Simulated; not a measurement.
## Cost against accuracy in the optics of MnClF (model structure)

Settings are changed, step by step, from a base run on MnClF (model structure). The cell was made here by substitution or stacking, whether or not such a phase is known.

Method: DFT, PBE+U, plane-wave PAW, default files, scalar-relativistic, independent-particle optical response without local fields.

## (1) Starting point

The cell holds 3 atoms: 1 Mn, 1 Cl and 1 F. Cell: a = 3.251 Å, b = 3.251 Å, c = 28.936 Å, α = 90.0°, β = 90.0°, γ = 60.0°. The Cl of the upper face replaced by F in a single layer of MnCl2. Vacuum lies along c. The height across the vacuum is the one that the program set for its solve, not the one typed.

## (2) Relaxation

The structure was built or cut out here, so it is relaxed before any spectrum is computed.

This step: DFT, PBE+U, plane-wave PAW, default files, scalar-relativistic, relaxation.

The input, input.yaml:

```yaml
crystal:
  lattice:
    - [3.25077259, 0.0, 0.0]
    - [1.6253863, 2.81525165, 0.0]
    - [0.0, 0.0, 18.91166667]
  atoms:
    - { symbol: Mn, position: [0.66666667, 0.66666667, 0.5], spin: 4.0 }
    - { symbol: Cl, position: [0.33333333, 0.33333333, 0.43210886] }
    - { symbol: F, position: [0.0, 0.0, 0.56789114] }
  periodic: [true, true, false]
magnetization:
  spin_polarized: true
kpoints:
  mp_grid: { grid: [9, 9, 1] }
scf:
  occupations: { method: fermi_dirac, width: 0.05 }
hamiltonian:
  xc: pbe
  pseudopotentials: { kind: paw }
  hubbard: [{ species: Mn, l: d, u_eff: 3.9 }]
output:
  forces: true
  stress: true
relax:
  f_tol: 0.02
  max_steps: 50
  cell: {}
```

Run with:

```console
> dft run input.yaml --threads 4 --pin off --max-ram 8192MiB --backend cpu --events-out ev --progress --plain --runs-dir out
```

Numbers of over 12 decimals in the logs are rounded to 6 here.

Output:

```text
[...]
cell:  # Å, volume = 316.3371 Å³
    - [3.552978, -3.155115675803212e-9, 0]
    - [1.776489, 3.076969, 0]
    - [0, 0, 28.935738]
  atoms:
    - { symbol: Mn, position: [0.666667, 0.666667, 0.333525] }
    - { symbol: Cl, position: [0.333333, 0.333333, 0.282293] }
    - { symbol: F, position: [3.100022223568281e-18, 2.5161480438379497e-18, 0.364544] }
[key lines of the parts left out:]
SCF converged after 9 iterations
Magnetization: 5.0000 μB (17.0000 up, 12.0000 down)
Free energy (F): -5788.282677 eV
Fermi energy:    -5.206165 eV
P = ½ c Tr σ = 0.0101 N/m
```

It took 13 s on 4 threads of AMD EPYC 9R45, shared host; peak memory 0.75 GiB; 48 s of CPU time.

With the open boundary the program solves in a cell lengthened to 28.9 Å along the normal; volumes below are of that cell.

Relaxation path:

| step | energy less that of the first step (eV) | largest force component (eV/Å) | volume (Å³) |
| --- | --- | --- | --- |
| 1 | 0.0000 | 4.5117 | 264.81 |
| 2 | -0.7935 | 1.4411 | 291.25 |
| 3 | -0.9427 | 0.3345 | 302.51 |
| 4 | -0.9532 | 0.0680 | 309.77 |
| 5 | -0.9538 | 0.0073 | 309.03 |
| 6* | -0.9941 | 0.0051 | 309.03 |
| 7 | -0.9976 | 0.0116 | 314.30 |
| 8 | -0.9974 | 0.0028 | 316.34 |
| 9* | -0.9997 | 0.0024 | 316.34 |
| 9* | -0.9997 | 0.0024 | 316.34 |

Relaxation steps marked * repeat the geometry before them on a plane-wave basis chosen anew for their cell, so energy and pressure can jump there.

The run keeps the 6 symmetry operations that it works with, so distortions that break them were not tested.

| cell as run | before | after | change |
| --- | --- | --- | --- |
| a (Å) | 3.251 | 3.553 | +9.3 % |
| b (Å) | 3.251 | 3.553 | +9.3 % |

The atoms that moved most (Å, along periodic axes as changes of fractional coordinates times the final cell, across vacuum about the mean position):

| atom | dx | dy | dz | length |
| --- | --- | --- | --- | --- |
| Mn1 | 0.000 | 0.000 | 0.195 | 0.195 |
| F3 | 0.000 | 0.000 | -0.191 | 0.191 |

Final coordinates:

```cif
data_structure
_symmetry_space_group_name_H-M 'P 1'
_symmetry_Int_Tables_number 1
_cell_length_a 3.5530
_cell_length_b 3.5530
_cell_length_c 28.9357
_cell_angle_alpha 90.000
_cell_angle_beta 90.000
_cell_angle_gamma 60.000
_cell_volume 316.34
loop_
_atom_site_label
_atom_site_type_symbol
_atom_site_fract_x
_atom_site_fract_y
_atom_site_fract_z
_atom_site_occupancy
Mn1 Mn 0.66667 0.66667 0.33352 1
Cl2 Cl 0.33333 0.33333 0.28229 1
F3 F 0.00000 0.00000 0.36454 1
```

The relaxation ends with a largest force component of 0.0024 eV/Å.

## (3) Spectrum

The spectrum is a sum over vertical transitions between filled and empty bands at the fixed density, so many empty bands are needed.

This step: DFT, PBE+U, plane-wave PAW, default files, scalar-relativistic, independent-particle optical response without local fields.

input.yaml, the sections that differ from step 2:

```yaml
crystal:
  lattice:
    - [3.5529778026, -3.2e-09, 0.0]
    - [1.776488904, 3.0769690346, 0.0]
    - [0.0, 0.0, 28.9357384381]
  atoms:
    - { symbol: Mn, position: [0.6666666667, 0.6666666667, 0.3335248097], spin: 4.0 }
    - { symbol: Cl, position: [0.3333333333, 0.3333333333, 0.2822929623] }
    - { symbol: F, position: [0.0, 0.0, 0.3645442832] }
  periodic: [true, true, false]
scf:
  occupations: { method: gaussian, width: 0.02 }
output:
  optics:
    e_range: [0, 12]
    de: 0.05
    sigma: 0.1
    nscf_kmesh: { grid: [15, 15, 1] }
    bands: { spectra_wanted_up_to: 12 }
# magnetization, kpoints, hamiltonian: as in step 2
# relax: removed
```

Output:

```text
[...]
Crystal: 3 atoms, lattice volume = 316.337 Å³
Basis set: ecut = 420 eV, 6103 PW (Γ)
Bands: 21, of which v1, the nominal top of the filled ones, is band 15 counted from 1 (14 counted from 0)
[...]
k-points: 12 of 81 (time reversal used)
[...]
SCF 1 converged in 16 iterations: F = -5788.282727 eV  dr2 = 2.79e-12
[...]
SCF converged after 16 iterations
Magnetization: 5.0000 μB (17.0000 up, 12.0000 down)
[...]
Free energy (F): -5788.282727 eV
[...]
Fermi energy:    -5.242091 eV
[...]
(head of the table of spectra)
# eps_inf(xx yy zz) = 1.400472 1.400472 1.358711
# eps_inf_bands = all
# eps_inf_summed_bands(xx yy zz) = 1.368142 1.368142 1.326718
# eps_inf_completed(xx yy zz) = 1.400472 1.400472 1.358711
# k_sum = mesh_cells
# eps2_relative_error = 0.0006
# eps_inf_relative_error = 0.0060
# f_sum_n_eff(xx yy zz) = 11.312915 11.312915 11.203859 of n_electrons = 29.000000
# f_sum_n_eff_momentum_only(xx yy zz) = 10.482319 10.482319 10.454698
# n_bands = 46
# n_bands_set_by = photon_energy
# valid_up_to_ev = 16.106979
# evaluated_top_ev = 102.150000
# all_electron_strengths = true
# band_completion = completed
# lanczos_steps = 9
# wanted_up_to_ev = 12.000000
# change_inside_cells = 0.0007 (estimated)
```

Wall time 23 s (4 threads); peak memory 1.5 GiB.

This step gave:

```
magnetization                                         : 5.000 μB
absolute magnetization                                : 5.001 μB
site moments                                          : 4.316, 0.06498, 0.05993 μB
static polarisability along x                         : 0.9221 Å
onset (0.5 % absorbance, or the direct gap if higher) : 5.145 eV
strongest absorbance peak                             : 9.440 eV
peak absorbance                                       : 9.996 %
least direct gap on the mesh                          : 3.348 eV
bands summed                                          : 46
spectra valid up to                                   : 16.11 eV
program's estimate of the k-sum error in Im epsilon   : 0.06 %
electrons in the f-sum                                : 11.31
```

The absorbance of the free sheet, E ∥ x or y has structure finer than the step of the table below, so its rows give means over 0.25 eV, whole bins alone (the curve runs from 0 to 12 eV). Peaks (eV: height): 6.800: 7.64, 7.550: 8.13, 8.100: 6.84, 8.950: 8.81, 9.450: 9.98, 10.600: 9.03, 11.800: 9.47.

The absorbance of the free sheet, E ∥ x or y by photon energy; means over each step:

| photon energy (eV) | absorbance of the free sheet, E ∥ x or y (%) |
| --- | --- |
| 3.00 | 0 |
| 3.25 | 0.00432 |
| 3.50 | 0.0289 |
| 3.75 | 0.0459 |
| 4.00 | 0.0606 |
| 4.25 | 0.0750 |
| 4.50 | 0.0899 |
| 4.75 | 0.106 |
| 5.00 | 0.217 |
| 5.25 | 0.598 |
| 5.50 | 1.38 |
| 5.75 | 3.23 |
| 6.00 | 3.80 |
| 6.25 | 3.35 |
| 6.50 | 4.25 |
| 6.75 | 6.95 |
| 7.00 | 6.20 |
| 7.25 | 4.91 |
| 7.50 | 6.97 |
| 7.75 | 6.58 |
| 8.00 | 6.09 |
| 8.25 | 5.95 |
| 8.50 | 6.42 |
| 8.75 | 8.38 |
| 9.00 | 8.50 |
| 9.25 | 7.58 |
| 9.50 | 8.99 |
| 9.75 | 7.65 |
| 10.00 | 7.26 |
| 10.25 | 8.10 |
| 10.50 | 8.50 |
| 10.75 | 8.26 |
| 11.00 | 7.72 |
| 11.25 | 7.16 |
| 11.50 | 7.36 |
| 11.75 | 8.93 |

## (4) Biaxial strain, x +6.0 %, y +6.0 %

How does the response follow a deformation of the cell?

input.yaml, as its differences from that of step 3:

```diff
@@ -2,4 +2,4 @@
   lattice:
-    - [3.5529778026, -3.2e-09, 0.0]
-    - [1.776488904, 3.0769690346, 0.0]
+    - [3.7661564708, -3.3e-09, 0.0]
+    - [1.8830782383, 3.2615871766, 0.0]
     - [0.0, 0.0, 28.9357384381]
@@ -13,3 +13,3 @@
 kpoints:
-  mp_grid: { grid: [9, 9, 1] }
+  mp_grid: { grid: [8, 8, 1] }
 scf:
```

Output:

```text
[...]
Crystal: 3 atoms, lattice volume = 355.436 Å³
Basis set: ecut = 420 eV, 6997 PW (Γ)
Bands: 21, of which v1, the nominal top of the filled ones, is band 15 counted from 1 (14 counted from 0)
[...]
k-points: 10 of 64 (time reversal used)
[...]
SCF 1 converged in 16 iterations: F = -5788.110602 eV  dr2 = 7.05e-12
[...]
SCF converged after 16 iterations
Magnetization: 5.0000 μB (17.0000 up, 12.0000 down)
[...]
Free energy (F): -5788.110602 eV
[...]
Fermi energy:    -5.698118 eV
[...]
(head of the table of spectra)
# eps_inf(xx yy zz) = 1.384612 1.384612 1.335082
# eps_inf_bands = all
# eps_inf_summed_bands(xx yy zz) = 1.353474 1.353474 1.304248
# eps_inf_completed(xx yy zz) = 1.384612 1.384612 1.335082
# k_sum = mesh_cells
# eps2_relative_error = 0.0005
# eps_inf_relative_error = 0.0060
# f_sum_n_eff(xx yy zz) = 11.050347 11.050347 10.940629 of n_electrons = 29.000000
# f_sum_n_eff_momentum_only(xx yy zz) = 10.254732 10.254732 10.166524
# n_bands = 47
# n_bands_set_by = photon_energy
# valid_up_to_ev = 16.030999
# evaluated_top_ev = 101.850000
# all_electron_strengths = true
# band_completion = completed
# lanczos_steps = 9
# wanted_up_to_ev = 12.000000
# change_inside_cells = 0.0007 (estimated)
```

Elapsed: 25 s, on 4 threads; peak memory 1.6 GiB.

Read-outs, printed or worked out from the files:

* magnetization: 5 μB
* absolute magnetization: 5.002 μB
* site moments: 4.433, 0.04227, 0.04129 μB
* static polarisability along x: 0.8856 Å
* onset (0.5 % absorbance, or the direct gap if higher): 4.894 eV
* strongest absorbance peak: 7.473 eV
* peak absorbance: 9.335 %
* least direct gap on the mesh: 3.357 eV
* bands summed: 47
* spectra valid up to: 16.03 eV
* program's estimate of the k-sum error in Im epsilon: 0.05 %
* electrons in the f-sum: 11.05

The atoms keep their fractional positions in the strained cell; they aren't relaxed.

The absorbance of the free sheet has structure finer than the step of the table below, so its rows give means over 0.25 eV, whole bins alone (the curve runs from 0 to 12 eV). Peaks (eV: height): base run 6.800: 7.64, 7.550: 8.13, 8.100: 6.84, 8.950: 8.81, 9.450: 9.98, 10.600: 9.03, 11.800: 9.47; biaxial strain, x +6.0 %, y +6.0 % 6.250: 7.58, 7.450: 9.20, 8.050: 8.88, 9.050: 7.42, 10.100: 7.62, 11.500: 7.83.

The runs together. Table of absorbance of the free sheet by photon energy; means over each step:

| photon energy (eV) | base run (%) | biaxial strain, x +6.0 %, y +6.0 % (%) |
| --- | --- | --- |
| 3.00 | 0 | 1.0e-5 |
| 3.25 | 0.00432 | 0.0168 |
| 3.50 | 0.0289 | 0.0952 |
| 3.75 | 0.0459 | 0.107 |
| 4.00 | 0.0606 | 0.112 |
| 4.25 | 0.0750 | 0.122 |
| 4.50 | 0.0899 | 0.137 |
| 4.75 | 0.106 | 0.216 |
| 5.00 | 0.217 | 0.968 |
| 5.25 | 0.598 | 1.81 |
| 5.50 | 1.38 | 2.54 |
| 5.75 | 3.23 | 4.02 |
| 6.00 | 3.80 | 3.96 |
| 6.25 | 3.35 | 6.80 |
| 6.50 | 4.25 | 5.66 |
| 6.75 | 6.95 | 3.42 |
| 7.00 | 6.20 | 3.89 |
| 7.25 | 4.91 | 4.81 |
| 7.50 | 6.97 | 8.31 |
| 7.75 | 6.58 | 7.45 |
| 8.00 | 6.09 | 8.50 |
| 8.25 | 5.95 | 6.46 |
| 8.50 | 6.42 | 5.64 |
| 8.75 | 8.38 | 5.15 |
| 9.00 | 8.50 | 6.51 |
| 9.25 | 7.58 | 5.95 |
| 9.50 | 8.99 | 6.31 |
| 9.75 | 7.65 | 7.20 |
| 10.00 | 7.26 | 7.15 |
| 10.25 | 8.10 | 7.11 |
| 10.50 | 8.50 | 6.09 |
| 10.75 | 8.26 | 6.96 |
| 11.00 | 7.72 | 6.70 |
| 11.25 | 7.16 | 6.78 |
| 11.50 | 7.36 | 7.72 |
| 11.75 | 8.93 | 7.39 |

The static polarisability goes from 0.922 to 0.886 Å, the least direct gap goes from 3.35 to 3.36 eV, the onset goes from 5.15 to 4.89 eV and the strongest peak, at 9.44 eV before, now lies at 7.47 eV, at about the same cost.

## (5) What came out

| Property | Result |
| --- | --- |
| static polarisability along x | 0.922 Å |
| onset (0.5 % absorbance, or the direct gap if higher) | 5.15 eV |
| strongest absorbance peak | 9.44 eV |
| peak absorbance | 10.00 % |

The static polarisability moves in “biaxial strain, x +6.0 %, y +6.0 %” (-4 %). The absorbance passes 0.5 % only at 5.15 eV, 1.80 eV above the least direct gap: the lowest transitions are weak or forbidden for this polarisation, or few states take part. Excitons and phonon-assisted transitions are missing, and so are local fields. In the base run ε includes the program's bounded estimate of what the bands above those summed add. The magnetic state comes from one start and need not be the lowest. In the base run the cell is 28.9 Å high, and the in-plane polarisability is (ε − 1) times that height over 4π; a run in another cell uses its own height.

[Logs are printed without paths, hosts, clocks, repeated set-up lines and the standing remarks that a program may print on its own settings, such as how far it seeks lower states.]

[Hosts, paths, dates, database ids (printed as entryN), source tags and the programs' standing remarks are cut or masked in the printed files.]
